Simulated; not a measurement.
## Magnetic state of MnBr2 from several starts

Aim: find out whether MnBr2 carries moments, and which collinear order costs least.

Method: PBEsol with U = 4 eV on Mn d; plane-wave spin-polarised DFT, collinear, default PAW files, self-consistent single point.

The database entry behind the starting cell has ideal inner coordinates that were not refined, so it need not match the best structure at ambient conditions.

## 1. The starting structure

It takes space group P-3m1 (No. 164, trigonal). Conventional cell: a = 3.820 Å, b = 3.820 Å, c = 6.190 Å, α = 90.00°, β = 90.00°, γ = 120.00°. Nearest to Mn lie 6 Br at 2.69 Å. Nearest to Br lie 3 Mn at 2.69 Å. Farther neighbours and most contacts between anions are not listed.

## 2. Start 1: ferro +

The first start has every moment pointing the same way.

File input.yaml:

```yaml
crystal:
  lattice:
    - [3.82, 0.0, 0.0]
    - [-1.91, 3.3082170425, 0.0]
    - [0.0, 0.0, 6.19]
  atoms:
    - { symbol: Mn, position: [0.0, 0.0, 0.0], spin: 4.5 }
    - { symbol: Br, position: [0.3333333333, 0.6666666667, 0.25] }
    - { symbol: Br, position: [0.6666666667, 0.3333333333, 0.75] }
magnetization:
  spin_polarized: true
kpoints:
  mp_grid: { grid: [8, 8, 6] }
hamiltonian:
  xc: pbesol
  hubbard: { sites: [{ species: Mn, l: d, u_eff: 4.0 }] }
scf:
  occupations: { method: fermi_dirac, width: 0.02 }
checkpoint:
  write: ground.run
  compress: false
  write_wavefunctions: false
  write_every: 100000
```

Run with:

```console
$ dft run input.yaml --threads 2 --pin off --max-ram 5120MiB --backend cpu --events-out ev --progress --plain --runs-dir out
```

Numbers of over 12 decimals in the logs are rounded to 6 here.

The program printed:

```text
Mn: projections on atomic orbitals take those of the free atom [Ne] 3s2 3p6 3d5 4s2, of charge +0.00 (hamiltonian.pseudopotentials.projection_atoms); the dataset's partial waves leave at most 9.0e-7 of an orbital's norm unspanned inside its sphere
Br: projections on atomic orbitals take those of the free atom [Ar 3d10] 4s2 4p5, of charge +0.00 (hamiltonian.pseudopotentials.projection_atoms); the dataset's partial waves leave at most 2.8e-6 of an orbital's norm unspanned inside its sphere
Engine: dft, aarch64-unknown-linux-gnu
Pseudopotentials: kind: paw
Pseudopotential: Mn, paw, valence charge 15, recommended cutoff 420 eV (normal), Mn.paw
Pseudopotential: Br, paw, valence charge 7, recommended cutoff 420 eV (normal), Br.paw
Functional definition: PBEsol
  exchange = pbesol_x
  correlation = pbesol_c
Crystal: 3 atoms, lattice volume = 78.225 Å³
Basis set: ecut = 420 eV, 1521 PW (Γ)
Bands: 21, of which v1, the nominal top of the filled ones, is band 15 counted from 1 (14 counted from 0)
Symmetry: 12 space group operations
Space group: P-3m1 (ITA 164), of the structure as read, at distance tolerance 4.3e-5 Å
Magnetic group: BNS 164.85 (UNI 1315), of the structure as read, at distance tolerance 4.3e-5 Å
k-points: 50 of 384
Non-local potential: Mn, projectors of the file, l = 0: 3, l = 1: 2, l = 2: 3, l = 3: 1
Non-local potential: Br, projectors of the file, l = 0: 2, l = 1: 2, l = 2: 2
PAW form: soft (Blöchl's): semilocal exchange-correlation on the pseudo side does not see the compensation charge
PAW frozen core: Mn, regenerated for the run's functional, and the local potential with it (the file was generated under x = pbe(κ = 0.804, μ = 0.219515), c = pbe(β = 0.066725))
PAW frozen core: Br, regenerated for the run's functional, and the local potential with it (the file was generated under x = pbe(κ = 0.804, μ = 0.219515), c = pbe(β = 0.066725))
PAW one-centre angular grid: Mn, 590 points (default); XC on 64 Gauss nodes
PAW one-centre angular grid: Br, 110 points (default); XC on 64 Gauss nodes
Initial density: superposition of atomic densities (chi_scale 0.1, normalization cell, long waves kept (reshape's long-wave potential 0.18 eV rms))
Starting moments: Σ|m| = 4.5 μB on 1 of 3 sites
Initial wavefunctions: pseudopotential atomic-orbital guess
Functional: x = pbesol(κ = 0.804, μ = 0.123457), c = pbesol(β = 0.046)
SCF iter   1: F=—  HF=-9349.563607 eV  |F-HF|=—  |Δ(HF+E_count)|=         —  Δρ=3.08e-1 (↑7.88e-2 ↓3.08e-1)  dr2=1.61e2  dr2_m=1.10e1  M=0.923 μB ∫|m|=1.595 μB  β_m=0.30  ethr=3.10e-3  ⟨swp⟩=6.1  Hψ=10366  notcnv=0
preconditioner: auto → Kerker (q_TF=auto, 2.312 Å⁻¹)  [metal: Δε(μ)=0.005 eV  Ē_g=10.097 eV  σ=0.020 eV  W_gap=0.06  n_scr=22 (ndim 8)  ℏωp=19.2 eV  f_vac=0.023  D(μ)=4.52/eV (n_scr^D=36)]
spin=Collinear: Kerker preconditioning applied to the charge; magnetization (m = ρ↑ − ρ↓) channel mixes plain (no charge-response kernel on spin).
SCF iter   2: F=—  HF=-9344.035141 eV  |F-HF|=—  |Δ(HF+E_count)|=    5.53e0  Δρ=8.42e-2 (↑4.40e-2 ↓8.42e-2)  dr2=6.12e0  dr2_m=9.72e-1  M=5.000 μB ∫|m|=5.001 μB  β_m=1.00  ethr=3.10e-3  ⟨swp⟩=4.0  Hψ=6278  notcnv=0  defer=132
preconditioner: auto → Resta (q_TF=auto, 2.312 Å⁻¹)  ε∞=4.3  [insulator: Δε(μ)=1.996 eV  Ē_g=10.592 eV  σ=0.020 eV  W_gap=1.00  n_scr=22 (ndim 8)  ℏωp=19.2 eV  f_vac=0.010  D(μ)=0.00/eV (n_scr^D=0)  ε∞_Penn≈4.3]
spin=Collinear: Resta preconditioning applied to the charge; magnetization (m = ρ↑ − ρ↓) channel mixes plain (no charge-response kernel on spin).
SCF iter   3: F=—  HF=-9342.846232 eV  |F-HF|=—  |Δ(HF+E_count)|=    1.19e0  Δρ=3.72e-2 (↑2.21e-2 ↓3.72e-2)  dr2=1.88e0  dr2_m=5.56e-2  M=5.000 μB ∫|m|=5.000 μB  β_m=1.00  ethr=3.10e-3  ⟨swp⟩=3.5  Hψ=5248  notcnv=0  defer=115
SCF iter   4: F=—  HF=-9342.650952 eV  |F-HF|=—  |Δ(HF+E_count)|=   1.95e-1  Δρ=1.16e-2 (↑1.16e-2 ↓9.79e-3)  dr2=8.30e-2  dr2_m=6.89e-2  M=5.000 μB ∫|m|=5.001 μB  β_m=0.30  ethr=3.10e-3  ⟨swp⟩=2.8  Hψ=4959  notcnv=0  defer=154
Mixer restart at iter 4: flushing history
spin-set hold released at iteration 4 (site moments contracting): the magnetisation degrees of freedom join the quasi-Newton model from the next iteration; the mixer history was flushed
SCF iter   5: F=—  HF=-9342.896051 eV  |F-HF|=—  |Δ(HF+E_count)|=   2.45e-1  Δρ=8.01e-3 (↑7.66e-3 ↓8.01e-3)  dr2=4.93e-2  dr2_m=3.65e-2  M=5.000 μB ∫|m|=5.000 μB  β_m=0.65  ethr=2.86e-4  ⟨swp⟩=2.9  Hψ=3250  notcnv=0  defer=154
SCF iter   6: F=—  HF=-9343.149934 eV  |F-HF|=—  |Δ(HF+E_count)|=   2.54e-1  Δρ=3.45e-3 (↑3.45e-3 ↓7.21e-4)  dr2=7.02e-3  dr2_m=2.33e-3  M=5.000 μB ∫|m|=5.000 μB  β_m=0.57  ethr=1.70e-4  ⟨swp⟩=2.8  Hψ=4201  notcnv=0  defer=154
SCF iter   7: F=—  HF=-9343.147741 eV  |F-HF|=—  |Δ(HF+E_count)|=   2.19e-3  Δρ=7.44e-4 (↑7.44e-4 ↓6.28e-4)  dr2=6.57e-4  dr2_m=2.11e-4  M=5.000 μB ∫|m|=5.000 μB  β_m=0.78  ethr=2.42e-5  ⟨swp⟩=2.5  Hψ=4291  notcnv=0  defer=154
SCF iter   8: F=—  HF=-9343.148607 eV  |F-HF|=—  |Δ(HF+E_count)|=   8.66e-4  Δρ=1.41e-4 (↑1.41e-4 ↓1.25e-4)  dr2=8.71e-5  dr2_m=9.41e-7  M=5.000 μB ∫|m|=5.000 μB  β_m=0.89  ethr=2.26e-6  ⟨swp⟩=2.1  Hψ=3251  notcnv=0  defer=154
SCF iter   9: F=—  HF=-9343.148736 eV  |F-HF|=—  |Δ(HF+E_count)|=   1.30e-4  Δρ=5.23e-5 (↑5.23e-5 ↓3.64e-5)  dr2=8.54e-6  dr2_m=4.70e-7  M=5.000 μB ∫|m|=5.000 μB  β_m=0.95  ethr=3.00e-7  ⟨swp⟩=2.0  Hψ=3076  notcnv=0  defer=154
SCF iter  10: F=—  HF=-9343.148755 eV  |F-HF|=—  |Δ(HF+E_count)|=   1.88e-5  Δρ=1.12e-5 (↑1.12e-5 ↓1.03e-5)  dr2=3.77e-7  dr2_m=2.67e-9  M=5.000 μB ∫|m|=5.000 μB  β_m=0.97  ethr=2.95e-8  ⟨swp⟩=2.0  Hψ=2953  notcnv=0  defer=154
SCF iter  11: F=-9343.148756 eV  HF=-9343.148756 eV  |F-HF|=5.51e-8  |Δ(HF+E_count)|=   6.35e-7  Δρ=3.64e-6 (↑3.64e-6 ↓2.30e-6)  dr2=3.17e-8  dr2_m=1.12e-9  M=5.000 μB ∫|m|=5.000 μB  ethr=3.45e-10  ⟨swp⟩=8.0  Hψ=9714  notcnv=0
SCF 1 converged in 11 iterations: F = -9343.148756 eV  dr2 = 3.17e-8
  greatest PAW one-centre occupation: 1.003 electrons in one spin orbital (limit 2), on the Mn atom at site 0 (counted from 0), in its partial waves of l = 1
SCF converged after 11 iterations
Magnetization: 5.0000 μB (17.0000 up, 12.0000 down)
Absolute magnetization: 5.0001 μB (∫|ρ↑−ρ↓|, with the PAW one-centre terms)
Spin contamination: 0.0094 ħ² per cell (⟨S²⟩ above its minimum at these occupations)
Per-site moments (μB) at R_I (Å): [(4.548587, 1.111371), (0.055062, 1.111371), (0.055062, 1.111371)]
Free energy (F): -9343.148756 eV
Harris-Foulkes:  -9343.148756 eV  (|F-HF|=5.51e-8)
Internal energy: -9343.148756 eV  (E = F + TS)
E sigma→0 (E₀):  -9343.148756 eV
Fermi energy:    6.223146 eV
--- Per-component energies (eV) ---
  E_band       = -410.429678
  E_kinetic    = 563.471770
  E_local      = -3569.515801  (includes V_loc(G=0)·N_el)
  E_nonlocal   = 396.736463
  E_hartree    = 1443.919948
  E_xc         = -631.952130
  E_vxc        = -347.486375  (∫ρ·V_xc dr)
  E_hubbard    = 0.495080  (on-site DFT+U / exact-exchange correction)
  E_vhub       = -9.509405  (the Hubbard potential's part of the band-sum identity)
  E_paw        = -5683.649805  (= ΣΔE_a)
  E_vpaw       = -331.968437  (= ΣTr[D̂ρ^β])
  E_aug_tail   = -0.000010  (compensation charges beyond the density's cutoff)
  E_ewald      = -1863.008460
  E_core_change = 0.354191  (= ΣΔE_core)
  E_smearing   = -0.000000  (= −TS)
  E_closure    = -0.000000  (closes the sum)
  Σ components = -9343.148756   (vs F -9343.148756, Δ=0.00e0)
Occupation matrices written to <dir>
```

Run time: 7 s. Hardware: 2 threads of Arm Neoverse V1, shared host; peak memory 0.44 GiB; 13 s of CPU time.

Reading the cycles: dr2 is the Hartree energy of the density residual (eV), the measure of convergence; HF is the Harris–Foulkes estimate of the energy, which meets the free energy F at convergence.

Site moment by atom:

```
atom  site moment (μB)
 Mn1              4.55
 Br2              0.06
 Br3              0.06
```

The run ends ferromagnetic, with moments up to 4.55 μB.

## 3. Run 2 (antiferro q=(0,1/2,0) +−)

Wavevectors q are in fractions of the reciprocal vectors of the first cell as typed.

Opposed moments come next; the k mesh has the same density, so that energies compare.

To compare like with like, the orbital state of the lowest run so far is carried over.

The cell is doubled to 6 atoms to hold this order.

File input.yaml:

```yaml
crystal:
  lattice:
    - [3.82, 0.0, 0.0]
    - [-3.82, 6.616434085, 0.0]
    - [0.0, 0.0, 6.19]
  atoms:
    - { symbol: Mn, position: [0.0, 0.0, 0.0], spin: 4.5 }
    - { symbol: Mn, position: [0.0, 0.5, 0.0], spin: -4.5 }
    - { symbol: Br, position: [0.3333333333, 0.3333333334, 0.25] }
    - { symbol: Br, position: [0.3333333333, 0.8333333333, 0.25] }
    - { symbol: Br, position: [0.6666666667, 0.1666666666, 0.75] }
    - { symbol: Br, position: [0.6666666667, 0.6666666666, 0.75] }
magnetization:
  spin_polarized: true
kpoints:
  mp_grid: { grid: [8, 4, 6] }
hamiltonian:
  xc: pbesol
  hubbard:
    occupation_matrices:
      a0_more:
        matrix:
          - [0.998, 0.0, 0.0, 0.0, 0.0]
          - [0.0, 0.9976, 0.0, 0.0, -0.0003]
          - [0.0, 0.0, 0.9976, -0.0003, 0.0]
          - [0.0, 0.0, -0.0003, 0.9978, 0.0]
          - [0.0, -0.0003, 0.0, 0.0, 0.9978]
      a0_less:
        matrix:
          - [0.0197, 0.0, 0.0, 0.0, 0.0]
          - [0.0, 0.0717, 0.0, 0.0, 0.0378]
          - [0.0, 0.0, 0.0717, 0.0378, 0.0]
          - [0.0, 0.0, 0.0378, 0.048, 0.0]
          - [0.0, 0.0378, 0.0, 0.0, 0.048]
    sites:
      - { site: 0, l: d, u_eff: 4.0, starting_ns: [{ spin: up, occupation_matrix: a0_more }, { spin: down, occupation_matrix: a0_less }] }
      - { site: 1, l: d, u_eff: 4.0, starting_ns: [{ spin: up, occupation_matrix: a0_less }, { spin: down, occupation_matrix: a0_more }] }
scf:
  occupations: { method: fermi_dirac, width: 0.02 }
  lower_state_search: "off"
checkpoint:
  write: ground.run
  compress: false
  write_wavefunctions: false
  write_every: 100000
output:
  write_density: true
  write_potential: true
  elf: true
  volumetric_format: npy
```

The program printed:

```text
[...]
Crystal: 6 atoms, lattice volume = 156.451 Å³
Basis set: ecut = 420 eV, 3079 PW (Γ)
Bands: 41, of which v1, the nominal top of the filled ones, is band 29 counted from 1 (28 counted from 0)
Symmetry: 4 space group operations
[...]
k-points: 66 of 192
[...]
Starting moments: Σ|m| = 9 μB on 2 of 6 sites
Starting magnetic order: antiferromagnet; a translation exchanges its spin sublattices: spin-degenerate at every k-point
[...]
WARN: the translation (0, 0.5, 0) carries every atom to within crystal.symmetry.tolerance of an atom of its element with the starting moment reversed, but both spin channels are solved: site 2 translated lies 7.07e-11 (fractional; 3.31e-10 Å) from site 3 (counted from 0 in this solve's list of atoms, which can differ from the deck's where the deck declares a space group, asks for a supercell or sets defects), and one [...]
SCF iter   1: F=—  HF=-18699.189583 eV  |F-HF|=—  |Δ(HF+E_count)|=         —  Δρ=2.17e-1 (↑2.17e-1 ↓2.17e-1)  dr2=3.06e2  dr2_m=2.01e1  M=-0.000 μB ∫|m|=3.254 μB  β_m=0.30  ethr=3.10e-3  ⟨swp⟩=8.0  Hψ=25704  notcnv=0  defer=53
[...]
SCF iter  13: F=-18686.299468 eV  HF=-18686.299468 eV  |F-HF|=4.59e-8  |Δ(HF+E_count)|=   1.49e-8  Δρ=3.39e-6 (↑3.39e-6 ↓2.18e-6)  dr2=4.26e-8  dr2_m=1.69e-9  M=0.000 μB ∫|m|=9.770 μB  ethr=1.62e-11  ⟨swp⟩=1.5  Hψ=15282  notcnv=0
SCF 1 converged in 13 iterations: F = -18686.299468 eV  dr2 = 4.26e-8
[...]
SCF converged after 13 iterations
an eigenvalue changed by more than its tolerance at an iteration that met the thresholds in force, so the SCF went on 2 times, its first undamped step at iteration 12: the last check found none over its tolerance
Magnetization: 0.0000 μB (29.0000 up, 29.0000 down)
Absolute magnetization: 9.7702 μB (∫|ρ↑−ρ↓|, with the PAW one-centre terms)
[...]
Per-site moments (μB) at R_I (Å): [(4.539267, 1.111371), (-4.539269, 1.111371), (-0.016645, 1.111371), (0.016641, 1.111371), (0.016641, 1.111371), (-0.016645, 1.111371)]
Free energy (F): -18686.299468 eV
[...]
Internal energy: -18686.299468 eV  (E = F + TS)
E sigma→0 (E₀):  -18686.299468 eV
Fermi energy:    6.251698 eV
[...]
--- Specified on-site occupations, and those of the state reported ---
  electrons in the specified blocks: 10.4958 specified, 10.5035 found
  site 1 (l=d) ↑: largest change of an orbital's occupation 0.0023; electrons 0.2591 specified, 0.2620 found; spectral distance 0.0017
  site 0 (l=d) ↓: largest change of an orbital's occupation 0.0023; electrons 0.2591 specified, 0.2620 found; spectral distance 0.0017
[...]
--- Band table (eV; the first three rows and the last of 132) ---
  k-point 0 ↑: bands = [... 25 lower, 3.8498, 3.9864, 4.2825, 4.3868, 7.9854, 8.1466, 8.7558, 8.7731, ... 8 higher]
  k-point 1 ↑: bands = [... 25 lower, 3.8144, 3.8147, 4.3346, 4.3767, 8.1552, 8.2123, 8.7524, 8.8698, ... 8 higher]
  k-point 2 ↑: bands = [... 25 lower, 3.7506, 3.7514, 4.3531, 4.4070, 8.1756, 8.3978, 8.7449, 8.9581, ... 8 higher]
  k-point 65 ↓: bands = [... 25 lower, 3.0384, 3.1592, 4.1737, 4.2481, 8.5472, 8.5614, 8.8156, 9.0952, ... 8 higher]
Occupation matrices written to <dir>
```

Run time: 58 s. Hardware: 2 threads; peak memory 0.93 GiB.

Site moment by atom:

```
atom  site moment (μB)
 Mn1              4.54
 Mn2             -4.54
 Br3             -0.02
 Br4              0.02
 Br5              0.02
 Br6             -0.02
```

The run ends antiferromagnetic, with moments up to 4.54 μB, 0.326 meV an atom below the first run in free energy.

## 4. Order 3, typed as antiferro q=(0,1/2,1/2) +−

The density is converged from the given moments; the state reached depends on that start.

The shells start from the occupation matrices of the lowest run so far, in the hope that the orders share one orbital state.

The cell is doubled to 6 atoms to hold this order.

This run holds the same structure in another cell (c 6.190 → 7.274 Å, α 90.0 → 58.3°, β 90.0 → 105.2°).

File input.yaml:

```yaml
crystal:
  lattice:
    - [3.82, 0.0, 0.0]
    - [-3.82, 6.616434085, 0.0]
    - [-1.91, 3.3082170425, 6.19]
  atoms:
    - { symbol: Mn, position: [0.0, 0.0, 0.0], spin: 4.5 }
    - { symbol: Mn, position: [0.0, 0.5, 0.0], spin: -4.5 }
    - { symbol: Br, position: [0.3333333333, 0.2083333333, 0.25] }
    - { symbol: Br, position: [0.3333333333, 0.7083333333, 0.25] }
    - { symbol: Br, position: [0.6666666667, 0.7916666666, 0.75] }
    - { symbol: Br, position: [0.6666666667, 0.2916666666, 0.75] }
magnetization:
  spin_polarized: true
kpoints:
  mp_grid: { grid: [10, 5, 10] }
hamiltonian:
  xc: pbesol
  hubbard:
    occupation_matrices:
      a0_more:
        matrix:
          - [0.998, 0.0, 0.0001, 0.0, 0.0]
          - [0.0, 0.9972, 0.0, 0.0, -0.0003]
          - [0.0001, 0.0, 0.9974, -0.0003, 0.0]
          - [0.0, 0.0, -0.0003, 0.9978, 0.0]
          - [0.0, -0.0003, 0.0, 0.0, 0.9979]
      a0_less:
        matrix:
          - [0.0205, 0.0, -0.0006, -0.0002, 0.0]
          - [0.0, 0.074, 0.0, 0.0, 0.0378]
          - [-0.0006, 0.0, 0.0721, 0.0374, 0.0]
          - [-0.0002, 0.0, 0.0374, 0.0477, 0.0]
          - [0.0, 0.0378, 0.0, 0.0, 0.0477]
    sites:
      - { site: 0, l: d, u_eff: 4.0, starting_ns: [{ spin: up, occupation_matrix: a0_more }, { spin: down, occupation_matrix: a0_less }] }
      - { site: 1, l: d, u_eff: 4.0, starting_ns: [{ spin: up, occupation_matrix: a0_less }, { spin: down, occupation_matrix: a0_more }] }
scf:
  occupations: { method: fermi_dirac, width: 0.02 }
  lower_state_search: "off"
checkpoint:
  write: ground.run
  compress: false
  write_wavefunctions: false
  write_every: 100000
```

The program printed:

```text
[...]
Crystal: 6 atoms, lattice volume = 156.451 Å³
Basis set: ecut = 420 eV, 3045 PW (Γ)
Bands: 41, of which v1, the nominal top of the filled ones, is band 29 counted from 1 (28 counted from 0)
Symmetry: 4 space group operations
[...]
k-points: 141 of 500
[...]
Starting moments: Σ|m| = 9 μB on 2 of 6 sites
[...]
Free energy (F): -18686.299104 eV
[...]
Internal energy: -18686.299104 eV  (E = F + TS)
E sigma→0 (E₀):  -18686.299104 eV
Fermi energy:    6.246631 eV
[...]
--- Specified on-site occupations, and those of the state reported ---
  electrons in the specified blocks: 10.5006 specified, 10.5031 found
[...]
Occupation matrices written to <dir>
[key lines of the parts left out:]
SCF converged after 12 iterations
Magnetization: 0.0000 μB (29.0000 up, 29.0000 down)
```

Elapsed: 44 s, on 2 threads; peak memory 1.4 GiB.

Site moment by atom:

```
atom  site moment (μB)
 Mn1              4.54
 Mn2             -4.54
 Br3             -0.02
 Br4              0.02
 Br5             -0.02
 Br6              0.02
```

The run ends antiferromagnetic, with moments up to 4.54 μB, 0.265 meV an atom below the first run in free energy.

## 5. Run 4 (antiferro q=(0,0,1/2) +−)

The density is converged from the given moments; the state reached depends on that start.

To compare like with like, the orbital state of the lowest run so far is carried over.

The cell is doubled to 6 atoms to hold this order.

This run holds the same structure in another cell (b 7.640 → 3.820 Å, c 7.274 → 12.380 Å, α 58.3 → 90.0°, β 105.2 → 90.0°).

input.yaml, the sections that differ from step 4:

```yaml
crystal:
  lattice:
    - [3.82, 0.0, 0.0]
    - [-1.91, 3.3082170425, 0.0]
    - [0.0, 0.0, 12.38]
  atoms:
    - { symbol: Mn, position: [0.0, 0.0, 0.0], spin: 4.5 }
    - { symbol: Mn, position: [0.0, 0.0, 0.5], spin: -4.5 }
    - { symbol: Br, position: [0.3333333333, 0.6666666667, 0.125] }
    - { symbol: Br, position: [0.3333333333, 0.6666666667, 0.625] }
    - { symbol: Br, position: [0.6666666667, 0.3333333333, 0.375] }
    - { symbol: Br, position: [0.6666666667, 0.3333333333, 0.875] }
kpoints:
  mp_grid: { grid: [8, 8, 3] }
# magnetization, hamiltonian, scf, checkpoint: as in step 4
```

The program printed:

```text
[...]
Free energy (F): -18686.299677 eV
[...]
Internal energy: -18686.299677 eV  (E = F + TS)
E sigma→0 (E₀):  -18686.299677 eV
Fermi energy:    6.244573 eV
[...]
--- Specified on-site occupations, and those of the state reported ---
  electrons in the specified blocks: 10.5006 specified, 10.5013 found
[...]
Occupation matrices written to <dir>
[key lines of the parts left out:]
SCF converged after 12 iterations
Magnetization: 0.0000 μB (29.0000 up, 29.0000 down)
```

The job ended after 16 s (2 threads; peak memory 0.81 GiB).

The run ends antiferromagnetic, with moments up to 4.55 μB, 0.361 meV an atom below the first run in free energy.

[end of part 1 of 2]

[Logs and program files are shortened in this print: banners, set-up blocks, solver, clock and traceback lines can be left out without a mark of their own.]

[Logs are printed without paths, hosts, clocks, repeated set-up lines and the standing remarks that a program may print on its own settings, such as how far it seeks lower states.]

[Hosts, paths, dates, database ids (printed as entryN), source tags and the programs' standing remarks are cut or masked in the printed files.]

[Where a cell is said to come from a database of computed structures, the database is the Materials Project.]
